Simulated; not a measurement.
# SiC (P6_3mc):V_C (site 1), thermodynamic levels from a 108-atom cell, part 2 of 2

Aim: at which Fermi levels does V_C (site 1) in SiC (P6_3mc) change its charge? The model is a cell of 108 host atoms with 1 C taken out.

Place-levels on r2SCAN runs: charge-transition levels and formation energies with image-charge correction and potential alignment at the atomic sites; PAW set soft_1.

So far: The structure; The runs of each charge state; Placing the levels, r2SCAN.

## (3) Placing the levels, r2SCAN (continued)

Levels between the charges placed, in eV above the valence top:

|  | gap (eV) | (+2/+1) | (+1/0) | (0/−1) | (−1/−2) |
| --- | --- | --- | --- | --- | --- |
| r2SCAN | 2.36 | 1.32 | 1.50 | 2.23 | 2.32 |

Corrections by state:

```
charge  moment (μB)  image terms and alignment (eV)  band filling (eV)                                  ε used  over the lowest of its charge, as the program ranks them, band filling apart (eV)
    +2          0.0                           0.392                  -  principal values (10.43, 10.43, 10.95)                                                                              0.000
    +1          1.0                           0.062                  -  principal values (10.43, 10.43, 10.95)                                                                              0.000
     0          0.0                           0.000                  -                                       -                                                                              0.000
    −1          1.0                           0.217                  -  principal values (10.43, 10.43, 10.95)                                                                              0.000
    −2          0.0                           0.742                  -  principal values (10.43, 10.43, 10.95)                                                                              0.000
```

The charged structures listed were also run neutral, and place-levels reads from each pair, by the potential or the spins, how wide the charge is by which they differ; that can be the carrier of either run.

```csv
charge,rms radius (Å),spread where it is widest against the cell (Å),wide from (Å),reading
+2,3.3,1.69,1.43,wide
+1,2.9,1.59,1.43,wide
−1,2.3,1.79,1.43,wide
−2,2.8,1.58,1.43,wide
```

The neutral runs of these pairs need not share the spin of the lowest neutral state, and very wide values only mean spread over the cell.

From the program's caveats on the states, each cut to its opening words:

- charge +2: it parts from the run at its places by a charge that spreads by about 1.7 Å along one vector (1.4 Å or more is wide), by its potential at epsilon [7.09, 7.09, [...]
- charge +1 (1 μB), −2: it parts from the run at its places by a charge that spreads by about 1.6 Å along one vector (1.4 Å or more is wide), by its potential at epsilon [7.09, 7.09, [...]
- charge +1 (1 μB): the host's ions (past the first shell or, of a walk that freed a part, those that it held) aren't shown at rest: they stand up to 0.044 Å off their sites, 0.44 [...]
- charge +1 (1 μB), −1 (1 μB): flagged: stability check not made
- charge −1 (1 μB): it parts from the run at its places by a charge that spreads by about 1.8 Å along one vector (1.4 Å or more is wide), by its potential at epsilon [7.09, 7.09, [...]
- charge −1 (1 μB): its sublattices stand up to 0.0363 Å off the host's, which by the two runs' forces adds about -0.01 eV to its energy against the host's, and moves the band [...]
- charge −2: its sublattices stand up to 0.0374 Å off the host's, which by the two runs' forces adds about +0.01 eV to its energy against the host's, and moves the band [...]

The host's formation energy from the elements is -0.302 eV per atom at this strain; it sets how far the chemical potentials can move.

Limit set by the element alone; other compounds of these elements are not counted. Chemical potentials from the elements' reference states: C 0.00 eV, Si -0.60 eV. Formation energies (C-rich), with the Fermi level at the valence top and at the conduction bottom (gap 2.36 eV):

```csv
charge,at valence top (eV),at conduction bottom (eV),correction included (eV)
+2,2.24,6.96,0.39
+1,3.56,5.92,0.06
0,5.06,5.06,0.00
−1,7.30,4.94,0.22
−2,9.62,4.90,0.74
```

(Fermi level (eV), lowest formation energy (eV)): (0.00, 2.24), (0.21, 2.67), (0.43, 3.10), (0.64, 3.53), (0.86, 3.96), (1.07, 4.39), (1.29, 4.82), (1.50, 5.06), (1.72, 5.06), (1.93, 5.06), (2.14, 5.06), (2.36, 4.90)

Limit set by the element alone; other compounds of these elements are not counted. Chemical potentials from the elements' reference states: Si 0.00 eV, C -0.60 eV. Formation energies (Si-rich), with the Fermi level at the valence top and at the conduction bottom (gap 2.36 eV):

```csv
charge,at valence top (eV),at conduction bottom (eV),correction included (eV)
+2,1.64,6.36,0.39
+1,2.96,5.32,0.06
0,4.46,4.46,0.00
−1,6.69,4.33,0.22
−2,9.01,4.30,0.74
```

Fermi level (eV), lowest formation energy (eV) and a bar from the least value:
```
     0.00       1.64 
     0.21       2.07 #####
     0.43       2.50 #########
     0.64       2.93 ##############
     0.86       3.35 ##################
     1.07       3.78 #######################
     1.29       4.22 ###########################
     1.50       4.46 ##############################
     1.72       4.46 ##############################
     1.93       4.46 ##############################
     2.14       4.46 ##############################
     2.36       4.30 ############################
```

## (4) The same at the relaxations' own k-points

The relaxations' own energies give the levels at their sampling, for comparison.

levels.relax_mesh.yaml reads:

```yaml
host:
  run: host.relax.run
states: [qm2.relax.run, qm1_M1.relax.run, q0.relax.run, qp1_M1.relax.run, qp2.relax.run]
chemical_potentials:
  C:
    energy: -251.553391
    dataset: "<sha256 of the dataset>"
```

The run is started by

```bash
dft place-levels levels.relax_mesh.yaml -- --threads 4 --pin off --max-ram 15073MiB
```

What it wrote:

```text
(+2/+1) 1.013 eV above the valence edge, 1.355 eV under the conduction edge
(+1/0) 1.460 eV above the valence edge, 0.907 eV under the conduction edge
(0/-1) 2.100 eV above the valence edge, 0.268 eV under the conduction edge
(-1/-2) 2.254 eV above the valence edge, 0.114 eV under the conduction edge
formation energy of charge +2: +2.696 eV with the Fermi level at the valence edge
formation energy of charge +1: +3.709 eV with the Fermi level at the valence edge
formation energy of charge 0: +5.169 eV with the Fermi level at the valence edge
formation energy of charge -1: +7.269 eV with the Fermi level at the valence edge
formation energy of charge -2: +9.523 eV with the Fermi level at the valence edge
  edges by r2scan, gap 2.368 eV; the host is sampled to repeats of 16.48 Å
[... the lines on each state left out ...]
```

It took 0.18 s on 4 threads of Arm Neoverse V2, shared host.

Levels between neighbouring charges, in eV above the valence top:

|  | gap (eV) | (+2/+1) | (+1/0) | (0/−1) | (−1/−2) |
| --- | --- | --- | --- | --- | --- |
| one point at (¼, ¼, ¼) | 2.37 | 1.01 | 1.46 | 2.10 | 2.25 |
| a 2×2×2 shifted mesh | 2.36 | 1.32 | 1.50 | 2.23 | 2.32 |

Going from one point at (¼, ¼, ¼) to a 2×2×2 shifted mesh moves the levels that carry no band-filling term by up to 0.30 eV and formation energies against the elements by up to 0.45 eV.

## (5) What came out

```yaml
gap_of_the_host: 2.36 eV (r2SCAN)
level_plus_2_plus_1: 1.32 eV above the valence top
level_plus_1_over_0: 1.50 eV above the valence top
level_0_minus_1: 2.23 eV above the valence top
level_minus_1_minus_2: 2.32 eV above the valence top
lowest_of_the_charges_placed_just_above_the_valence_top_0p02_ev: +2
lowest_of_the_charges_placed_just_below_the_conduction_bottom_0p02_ev: −2
lowest_formation_energy_at_mid_gap_of_the_charges_run_c_rich: 4.60 eV
lowest_formation_energy_at_mid_gap_of_the_charges_run_si_rich: 4.00 eV
```

Of the charges placed (−2, −1, 0, +1 and +2), the lowest changes at 1.32 eV (+2/+1), 1.50 eV (+1/0), 2.23 eV (0/−1) and 2.32 eV (−1/−2) above the valence top, in a gap of 2.36 eV. (0/−1) and (−1/−2) lie nearer to a band edge than the share of the finite-size correction in them (0.22 and 0.52 eV), and that correction holds for a localised charge alone. (0/−1) and (−1/−2) lie 0.13 and 0.04 eV from a band edge, less than the doubt on such levels. Charges above +2 and below −2 were not placed, so these runs say nothing of levels that involve them. States placed: +2 at 0 μB; +1 at 1 μB; 0 at 0 μB; −1 at 1 μB; −2 at 0 μB. Other spin states or structures, where not listed, weren't placed. Going from one point at (¼, ¼, ¼) to a 2×2×2 shifted mesh moves the levels that carry no band-filling term by up to 0.30 eV and formation energies against the elements by up to 0.45 eV. Limits: r2SCAN makes the gap too small and tends to spread out bound carriers; force components of up to 0.51 eV/Å remain in a run at the final settings.

[Logs are printed without paths, hosts, clocks, repeated set-up lines and the standing remarks that a program may print on its own settings, such as how far it seeks lower states.]

[Hosts, paths, dates, database ids (printed as entryN), source tags and the programs' standing remarks are cut or masked in the printed files.]

[Where a table of states has a column of steps, it counts the stored structures, which are thinned; the runs took as many ionic steps or more.]

[A defect's name tells the site on which it was built; relaxed atoms can leave that site.]

[For some hosts the program warned that the k-mesh of the response run may be too coarse for force constants and the static dielectric constant; such warnings are not shown here.]
